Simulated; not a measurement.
# Ca3GeO (Pm-3m): following an unstable mode, part 2 of 2

Aim: this structure of Ca3GeO (Pm-3m) is to be tested for unstable modes, and one is followed downhill.

DFT PBEsol, scalar-relativistic, plane waves, PAW; PAW set soft_1.

So far, highest frequency on the path or at a solved wavevector (cm⁻¹): step 2 (phonons on a q mesh) 423. Also lowest frequency on the path (cm⁻¹): step 2 -40.3.

**4. The mode frozen in, largest atomic shift 0.14 Å**

The atoms are moved along the unstable eigenvector, the largest shift by 0.14 Å, with the cell fixed.

Input file input.yaml:

```yaml
crystal:
  lattice:
    - [-4.6696542731, 0.0, 0.0]
    - [0.0, -4.6696542731, -4.6696542731]
    - [0.0, -4.6696542731, 4.6696542731]
  atoms:
    - { symbol: Ca, position: [0.5, 0.2649904031, 0.2649904031] }
    - { symbol: Ca, position: [0.5, 0.7350095969, 0.7350095969] }
    - { symbol: Ca, position: [0.0, 0.0, 0.5] }
    - { symbol: Ca, position: [0.0, 0.5, 0.0] }
    - { symbol: Ca, position: [0.5, 0.2350095969, 0.7649904031] }
    - { symbol: Ca, position: [0.5, 0.7649904031, 0.2350095969] }
    - { symbol: Ge, position: [0.0, 0.5, 0.5] }
    - { symbol: Ge, position: [0.0, 0.0, 0.0] }
    - { symbol: O, position: [0.5, 0.0, 0.5] }
    - { symbol: O, position: [0.5, 0.5, 0.0] }
kpoints:
  mp_grid: { grid: [8, 6, 6] }
hamiltonian:
  xc: pbesol
  pseudopotentials: { kind: paw, paw: { folder: soft_1 }, xc_functional: pbe }
scf:
  occupations: { method: methfessel_paxton, width: 0.2 }
output:
  forces: true
  stress: true
  eigenvalues: true
```

The run is started by

```bash
> dft run input.yaml --threads 4 --pin off --max-ram 10240MiB --backend cpu --events-out ev --progress --plain --runs-dir out
```

Numbers of over 12 decimals in the logs are rounded to 6 here.

Log:

```text
[...]
Crystal: 10 atoms, lattice volume = 203.650 Å³
Basis set: ecut = 420 eV, 3935 PW (Γ), exchange–correlation on 64×90×90 points (8 copies of the dense FFT grid, shifted against one another)
Bands: 60, of which v1, the nominal top of the filled ones, is band 50 counted from 1 (49 counted from 0)
Symmetry: 16 space group operations
[...]
k-points: 50 of 288
[...]
k-point 0: bands = [... 46 lower, 8.2983, 9.3529, 9.3534, 9.4028, 9.4028, 9.4154, 10.0321, 10.0321, ... 6 higher]
  k-point 1: bands = [... 46 lower, 8.3212, 8.6418, 8.7031, 9.1416, 9.5797, 10.1055, 10.1248, 10.3439, ... 6 higher]
  k-point 2: bands = [... 46 lower, 7.8113, 8.1425, 8.3979, 8.7967, 9.8709, 10.3169, 10.6595, 10.7499, ... 6 higher]
  k-point 49: bands = [... 46 lower, 7.1537, 7.1537, 8.3220, 8.3220, 10.9986, 10.9986, 11.5101, 11.5101, ... 6 higher]
[key lines of the parts left out:]
SCF converged after 10 iterations
Free energy (F): -20402.326184 eV
Fermi energy:    9.388141 eV
P = ⅓ Tr σ = 0.0492 GPa (0.492 kbar)
```

Run time: 8 s. Hardware: 4 threads of Intel Xeon Platinum 8488C (Sapphire Rapids), shared host; peak memory 0.86 GiB; 31 s of CPU time.

Numbers from this step:

```
pressure                         : 0.04921 GPa
energy from the undistorted cell : -0.314 meV/atom
```

The energy, extrapolated to zero smearing, is -0.31 meV/atom against the undistorted cell.

The run ends at a pressure of 0.05 GPa, with forces up to 0.0052 eV/Å.

**5. Energy along the mode, all amplitudes (two of the runs are shown above)**

An imaginary frequency means negative curvature, so the energy should fall and then rise again as anharmonic terms take over.

This step gave:

```yaml
depth_at_the_lowest_point_sampled: 0.314 meV/atom
largest_atomic_shift_at_that_point: 0.14 Å
```

The energy from the parent by largest atomic shift:

| largest atomic shift (Å) | energy from the parent (meV/atom) |
| --- | --- |
| 0.000 | 0 |
| 0.040 | -0.038 |
| 0.080 | -0.139 |
| 0.140 | -0.314 |
| 0.220 | -0.168 |
| 0.320 | 2.03 |
| 0.450 | 12.7 |

Displacement at unit largest shift by atom:

| atom | x (Å) | y (Å) | z (Å) | size |
| --- | --- | --- | --- | --- |
| Ca1 | 0.00 | -1.00 | 0.00 | 1.00 |
| Ca2 | 0.00 | 1.00 | 0.00 | 1.00 |
| Ca3 | 0.00 | 0.00 | 0.00 | 0.00 |
| Ca4 | 0.00 | 0.00 | 0.00 | 0.00 |
| Ca5 | 0.00 | 0.00 | 1.00 | 1.00 |
| Ca6 | 0.00 | 0.00 | -1.00 | 1.00 |
| Ge7 | 0.00 | 0.00 | 0.00 | 0.00 |
| Ge8 | 0.00 | 0.00 | 0.00 | 0.00 |
| O9 | 0.00 | 0.00 | 0.00 | 0.00 |
| O10 | 0.00 | 0.00 | 0.00 | 0.00 |

The lowest of the steps tried is at 0.14 Å, 0.314 meV/atom below the parent; the bottom of the well need not coincide with a step.

**6. Relaxing from the distorted cell**

Starting from the lowest point found, all atoms and the cell are let go, so that strain and other modes of the same symmetry can join in.

Edit input.yaml of step 4 so:

```diff
@@ -27 +27,6 @@
   eigenvalues: true
+relax:
+  adjacent_minimum: "off"
+  f_tol: 0.002
+  max_steps: 120
+  cell: { stress_tol: 0.03 }
```

Log:

```text
[...]
Crystal: 10 atoms, lattice volume = 203.650 Å³
Basis set: ecut = 420 eV, 3935 PW (Γ), exchange–correlation on 64×90×90 points (8 copies of the dense FFT grid, shifted against one another)
Bands: 60, of which v1, the nominal top of the filled ones, is band 50 counted from 1 (49 counted from 0)
Symmetry: 16 space group operations
[...]
k-points: 50 of 288
[...]
SCF iter   1: F=—  HF=-20407.408620 eV  |F-HF|=—  |Δ(HF+E_count)|=         —  Δρ=1.11e-1  dr2=2.63e1  ethr=3.10e-3  ⟨swp⟩=10.8  Hψ=13495  notcnv=0
[...]
SCF iter  10: F=-20402.326184 eV  HF=-20402.326184 eV  |F-HF|=1.04e-8  |Δ(HF+E_count)|=   2.57e-7  S|Δr|=    0.00e0  Δρ=3.87e-6  dr2=2.98e-8  ethr=1.00e-10  ⟨swp⟩=12.4  Hψ=14347  notcnv=0
SCF 1 converged in 10 iterations: F = -20402.326184 eV  dr2 = 2.98e-8
[...]
relax step   1: F+E_penalty+E_count = -20402.32618372 eV  Δ(F+E_penalty+E_count) = +0.000e0 eV  max|allowed force component| = 5.209e-3 eV/Å  Δτ_max = 0.0000 Å  P = +0.049 GPa  Ω = 203.650 Å³  (10 SCF iters, dr2 threshold 1.00e-7 eV, accepted)
Crystal: 10 atoms, lattice volume = 203.838 Å³
[...]
SCF iter   5: F=-20402.326306 eV  HF=-20402.326306 eV  |F-HF|=2.49e-8  |Δ(HF+E_count)|=   6.25e-8  S|Δr|=    0.00e0  Δρ=3.42e-6  dr2=4.60e-8  ethr=7.01e-11  ⟨swp⟩=4.0  Hψ=8922  notcnv=0
SCF 2 converged in 5 iterations: F = -20402.326306 eV  dr2 = 4.60e-8
relax step   2: F+E_penalty+E_count = -20402.32630624 eV  Δ(F+E_penalty+E_count) = -1.225e-4 eV  max|allowed force component| = 5.885e-3 eV/Å  Δτ_max = 0.0026 Å  P = -0.009 GPa  Ω = 203.838 Å³  energy of the carried Pulay correction = -8.394e-5 eV  (5 SCF iters, dr2 threshold 7.01e-8 eV, accepted)
Crystal: 10 atoms, lattice volume = 203.802 Å³
[...]
SCF iter   8: F=-20402.326474 eV  HF=-20402.326474 eV  |F-HF|=1.46e-10  |Δ(HF+E_count)|=  8.51e-10  S|Δr|=    0.00e0  Δρ=3.24e-7  dr2=3.57e-10  ethr=2.16e-12  ⟨swp⟩=4.0  Hψ=8203  notcnv=0
SCF 3 converged in 8 iterations: F = -20402.326474 eV  dr2 = 3.57e-10
relax step   3: F+E_penalty+E_count = -20402.32647416 eV  Δ(F+E_penalty+E_count) = -1.679e-4 eV  max|allowed force component| = 5.198e-3 eV/Å  Δτ_max = 0.0073 Å  P = +0.007 GPa  Ω = 203.802 Å³  energy of the carried Pulay correction = -6.809e-5 eV  (8 SCF iters, dr2 threshold 2.16e-9 eV, accepted)
[...]
relax step   4: F+E_penalty+E_count = -20402.32666673 eV  Δ(F+E_penalty+E_count) = -1.926e-4 eV  max|allowed force component| = 2.570e-3 eV/Å  Δτ_max = 0.0343 Å  P = +0.003 GPa  Ω = 203.907 Å³  energy of the carried Pulay correction = -1.148e-4 eV  (9 SCF iters, dr2 threshold 1.69e-9 eV, accepted)
[...]
relax step   5: F+E_penalty+E_count = -20402.32671518 eV  Δ(F+E_penalty+E_count) = -4.845e-5 eV  max|allowed force component| = 4.856e-4 eV/Å  Δτ_max = 0.0069 Å  P = -0.000 GPa  Ω = 203.895 Å³  energy of the carried Pulay correction = -1.095e-4 eV  (9 SCF iters, dr2 threshold 4.13e-10 eV, accepted)
[...]
SCF iter   6: F=-20402.326850 eV  HF=-20402.326850 eV  |F-HF|=3.64e-12  |Δ(HF+E_count)|=  2.18e-11  S|Δr|=    0.00e0  Δρ=8.32e-8  dr2=5.21e-12  ethr=1.00e-12  ⟨swp⟩=4.0  Hψ=8372  notcnv=0
SCF 6 converged in 6 iterations: F = -20402.326850 eV  dr2 = 5.21e-12
relax step   6: F+E_penalty+E_count = -20402.32685044 eV  Δ(F+E_penalty+E_count) = -1.353e-4 eV  max|allowed force component| = 4.850e-4 eV/Å  Δτ_max = 0.0000 Å  P = +0.001 GPa  Ω = 203.895 Å³  stress off target by 3.23e-3 GPa  SCF on the basis re-selected at this cell (its energy is not comparable with the rows above)  (6 SCF iters)
basis re-selected at this cell: Δ(F+E_penalty+E_count) = -1.353e-4 eV, ΔP = +0.001 GPa vs the last step (what re-selecting the basis moved, of the pressure what is left beyond the Pulay correction that the steps carried, after the strain that the cell walked since its last selection, with what the two solves' SCF thresholds leave and, on support functions, any second-order correction that the steps lacked; it is no m [...]
SCF converged after 6 iterations
[...]
Free energy (F): -20402.326850 eV
[...]
Internal energy: -20402.327415 eV  (E = F + TS)
E sigma→0 (E₀):  -20402.326992 eV
Entropy (-TS):   0.000565 eV (0.056 meV/atom)
Fermi energy:    9.367784 eV
[...]
--- Forces (eV/Å), atoms counted from 1 ---
  atom   1  Ca     0.00000000     0.00048496     0.00000000
  atom   2  Ca    -0.00000000    -0.00048496    -0.00000000
  atom   3  Ca     0.00000000     0.00000000     0.00000000
  atom   4  Ca    -0.00000000     0.00000000     0.00000000
  atom   5  Ca    -0.00000000     0.00000000    -0.00048496
  atom   6  Ca     0.00000000    -0.00000000     0.00048496
  atom   7  Ge     0.00000000     0.00000000    -0.00000000
  atom   8  Ge     0.00000000     0.00000000     0.00000000
  atom   9  O     -0.00000000    -0.00000000     0.00000000
  atom  10  O      0.00000000    -0.00000000     0.00000000
  max |Σ_I F_I| component: 4.34e-19 eV/Å
--- Stress (GPa, compression-positive) ---
        0.003227       0.000000      -0.000000
       -0.000000       0.000001      -0.000000
       -0.000000      -0.000000       0.000001
  P = ⅓ Tr σ = 0.0011 GPa (0.011 kbar)
--- Band table (eV; the first three rows and the last of 50) ---
  k-point 0: bands = [... 46 lower, 8.2704, 9.3401, 9.3504, 9.3701, 9.3704, 9.3704, 10.0207, 10.0207, ... 6 higher]
  k-point 1: bands = [... 46 lower, 8.2930, 8.6268, 8.6873, 9.1052, 9.5571, 10.0939, 10.0994, 10.3603, ... 6 higher]
  k-point 2: bands = [... 46 lower, 7.7988, 8.1274, 8.3688, 8.7643, 9.8483, 10.3049, 10.5995, 10.7562, ... 6 higher]
  k-point 49: bands = [... 46 lower, 7.1428, 7.1428, 8.3224, 8.3224, 10.8920, 10.8920, 11.5051, 11.5051, ... 6 higher]
--- Relaxed structure (5 steps of the walk, 5 accepted, 1 SCFs on fresh bases) ---
  F+E_penalty+E_count = -20402.32685044 eV   max|allowed force component| = 4.850e-4 eV/Å   (the final SCF, on the basis selected at the relaxed cell)
  cell:  # Å, volume = 203.8953 Å³
    - [-4.679572, 0, 0]
    - [0, -4.667513, -4.667513]
    - [0, -4.667513, 4.667513]
  atoms:
    - { symbol: Ca, position: [0.5, 0.268990, 0.268990] }
    - { symbol: Ca, position: [0.5, 0.731010, 0.731010] }
    - { symbol: Ca, position: [0, 0.0, 0.5] }
    - { symbol: Ca, position: [0, 0.5, 0.0] }
    - { symbol: Ca, position: [0.5, 0.231010, 0.768990] }
    - { symbol: Ca, position: [0.5, 0.768990, 0.231010] }
    - { symbol: Ge, position: [0, 0.5, 0.5] }
    - { symbol: Ge, position: [0, 0, 0] }
    - { symbol: O, position: [0.5, 0.0, 0.5] }
    - { symbol: O, position: [0.5, 0.5, 0.0] }
```

Elapsed: 47 s, on 4 threads; peak memory 0.89 GiB; 3 min of CPU time.

The steps of the relaxation:

| step | energy less that of the first step (eV) | largest force component (eV/Å) | pressure (GPa) | volume (Å³) |
| --- | --- | --- | --- | --- |
| 1 | 0.0000 | 0.0052 | 0.05 | 203.65 |
| 2 | -0.0001 | 0.0059 | -0.01 | 203.84 |
| 3 | -0.0003 | 0.0052 | 0.01 | 203.80 |
| 4 | -0.0005 | 0.0026 | 0.00 | 203.91 |
| 5 | -0.0005 | 0.0005 | 0.00 | 203.90 |
| 6* | -0.0007 | 0.0005 | 0.00 | 203.90 |

Relaxation steps marked * repeat the geometry before them on a plane-wave basis chosen anew for their cell, so energy and pressure can jump there.

Forces are held to the 16 operations that the run works with; a distortion that breaks them can't arise in this run.

| cell as run | before | after | change |
| --- | --- | --- | --- |
| a (Å) | 4.670 | 4.680 | +0.2 % |
| b (Å) | 6.604 | 6.601 | -0.0 % |
| c (Å) | 6.604 | 6.601 | -0.0 % |
| volume (Å³/atom) | 20.36 | 20.39 | +0.1 % |

The atoms that moved most (Å, as changes of fractional coordinates times the final cell):

| atom | dx | dy | dz | length |
| --- | --- | --- | --- | --- |
| Ca6 | 0.000 | 0.000 | -0.037 | 0.037 |
| Ca5 | 0.000 | 0.000 | 0.037 | 0.037 |
| Ca1 | 0.000 | -0.037 | 0.000 | 0.037 |
| Ca2 | 0.000 | 0.037 | 0.000 | 0.037 |

The relaxed structure:

```cif
data_structure
_symmetry_space_group_name_H-M 'P 1'
_symmetry_Int_Tables_number 1
_cell_length_a 4.6796
_cell_length_b 6.6009
_cell_length_c 6.6009
_cell_angle_alpha 90.000
_cell_angle_beta 90.000
_cell_angle_gamma 90.000
_cell_volume 203.90
loop_
_atom_site_label
_atom_site_type_symbol
_atom_site_fract_x
_atom_site_fract_y
_atom_site_fract_z
_atom_site_occupancy
Ca1 Ca 0.50000 0.26899 0.26899 1
Ca2 Ca 0.50000 0.73101 0.73101 1
Ca3 Ca 0.00000 0.00000 0.50000 1
Ca4 Ca 0.00000 0.50000 0.00000 1
Ca5 Ca 0.50000 0.23101 0.76899 1
Ca6 Ca 0.50000 0.76899 0.23101 1
Ge7 Ge 0.00000 0.50000 0.50000 1
Ge8 Ge 0.00000 0.00000 0.00000 1
O9 O 0.50000 0.00000 0.50000 1
O10 O 0.50000 0.50000 0.00000 1
```

Numbers from this step:

- pressure: 0.001076 GPa
- volume per atom: 20.39 Å³

The distorted start has space group P4/mbm; the relaxation ends in P4/mbm.

**7. The new phase in its own primitive cell**

The relaxed structure is symmetrised, reduced to its primitive cell and relaxed tightly, as its phonons need.

input.yaml, the sections that differ from step 6:

```yaml
crystal:
  lattice:
    - [6.6008605708, 0.0, 0.0]
    - [0.0, 6.6008605708, 0.0]
    - [0.0, 0.0, 4.6795719254]
  atoms:
    - { symbol: Ca, position: [0.2689902129, 0.7689902129, 0.5] }
    - { symbol: Ca, position: [0.7310097871, 0.2310097871, 0.5] }
    - { symbol: Ca, position: [0.0, 0.0, 0.0] }
    - { symbol: Ca, position: [0.5, 0.5, 0.0] }
    - { symbol: Ca, position: [0.2310097871, 0.2689902129, 0.5] }
    - { symbol: Ca, position: [0.7689902129, 0.7310097871, 0.5] }
    - { symbol: Ge, position: [0.5, 0.0, 0.0] }
    - { symbol: Ge, position: [0.0, 0.5, 0.0] }
    - { symbol: O, position: [0.0, 0.0, 0.5] }
    - { symbol: O, position: [0.5, 0.5, 0.5] }
kpoints:
  mp_grid: { grid: [6, 6, 8] }
relax:
  adjacent_minimum: "off"
  f_tol: 0.001
  max_steps: 60
  cell: { stress_tol: 0.01 }
# hamiltonian, scf, output: as in step 6
```

Log:

```text
[...]
Crystal: 10 atoms, lattice volume = 203.895 Å³
Basis set: ecut = 420 eV, 3959 PW (Γ), exchange–correlation on 90×90×64 points (8 copies of the dense FFT grid, shifted against one another)
Bands: 60, of which v1, the nominal top of the filled ones, is band 50 counted from 1 (49 counted from 0)
Symmetry: 16 space group operations
[...]
k-points: 50 of 288
[...]
- { symbol: Ca, position: [0.7310097871, 0.2310097871, 0.5] }
    - { symbol: Ca, position: [0.0, 0.0, 0.0] }
    - { symbol: Ca, position: [0.5, 0.5, 0.0] }
    - { symbol: Ca, position: [0.2310097871, 0.2689902129, 0.5] }
    - { symbol: Ca, position: [0.7689902129, 0.7310097871, 0.5] }
    - { symbol: Ge, position: [0.5, 0.0, 0.0] }
    - { symbol: Ge, position: [0.0, 0.5, 0.0] }
    - { symbol: O, position: [0.0, 0.0, 0.5] }
    - { symbol: O, position: [0.5, 0.5, 0.5] }
[key lines of the parts left out:]
SCF converged after 8 iterations
Free energy (F): -20402.326850 eV
Fermi energy:    9.367784 eV
P = ⅓ Tr σ = 0.0011 GPa (0.011 kbar)
```

Run time: 16 s. Hardware: 4 threads; peak memory 0.9 GiB.

Little changed from the start: no atom moved by 0.005 Å and no cell edge by 0.1 %.

Numbers from this step:

```yaml
pressure: 0.001078 GPa
```

The largest force component left is 0.34 meV/Å and the pressure is 0.001 GPa, within the tolerances set. The cell now holds 20.39 Å³/atom.

**8. The phases reached**

The phases reached along the modes that were followed are set side by side.

Energies are those of the first relaxation, on the mesh of the frozen mode; space group, volume and gap are those of the last relaxation. Phases, by row:

| mode frozen in | space group | energy from parent (meV/atom) | volume (Å³/atom) | gap on mesh (eV) | lowest zone-centre optical mode (cm⁻¹) | largest shift (Å) |
| --- | --- | --- | --- | --- | --- | --- |
| parent | Pm-3m | 0 | 20.36 | 0 | – | – |
| q = (-0.5, -0.5, -0.5), 40i cm⁻¹ | I4/mcm | -1.32 | 20.39 | 0.037 | -11.1 | 0.238 |
| q = (-0.5, -0.5, -0.5), 40i cm⁻¹ | R-3c | -1.42 | 20.39 | 0.038 | – | 0.202 |
| q = (-0.5, -0.5, -0.5), 40i cm⁻¹ | Imma | -1.41 | 20.39 | 0.029 | – | 0.245 |
| q = (0, -0.5, -0.5), 29i cm⁻¹ | P4/mbm | -0.38 | 20.39 | 0 | – | 0.177 |

**9. Results**

```yaml
unstable_mode_of_the_parent: q = (0, -0.5, -0.5), 29i cm⁻¹
depth_at_the_lowest_point_sampled: 0.314 meV/atom
largest_atomic_shift_at_that_point: 0.14 Å
space_group_reached_within_0p01_a: P4/mbm
energy_gained_over_the_parent_first_relaxation_on_the_mesh_of_the_frozen_mode: 0.380 meV/atom
volume_per_atom_phase_reached: 20.4 Å³
```

What this shows: Along this mode the structure falls into P4/mbm, 0.380 meV/atom below the parent. At the parent's cell the well is 0.314 meV/atom deep on the steps tried, with its lowest point at a shift of 0.14 Å. Relaxing atoms and cell changes the gain by +0.07 meV/atom against the lowest step (energies at zero smearing). The modes of the phase reached were not computed on this path. How so shallow a well moves with the k mesh was not tested. Of the 4 patterns followed to their end from this parent, this one ends 1.04 meV/atom above the lowest, R-3c. Another end point lies within 1 meV/atom; how such a difference moves with mesh and cutoff was not tested. Each path keeps the symmetry of its pattern, so a lower phase may lie along a pattern not tried. With no gap, or one that is small against the smearing, the frequencies hang on the k mesh and the smearing, most of all near Kohn anomalies. The PAW files were made for PBE and serve the other functionals too.

[Logs are printed without paths, hosts, clocks, repeated set-up lines and the standing remarks that a program may print on its own settings, such as how far it seeks lower states.]

[Hosts, paths, dates, database ids (printed as entryN), source tags and the programs' standing remarks are cut or masked in the printed files.]
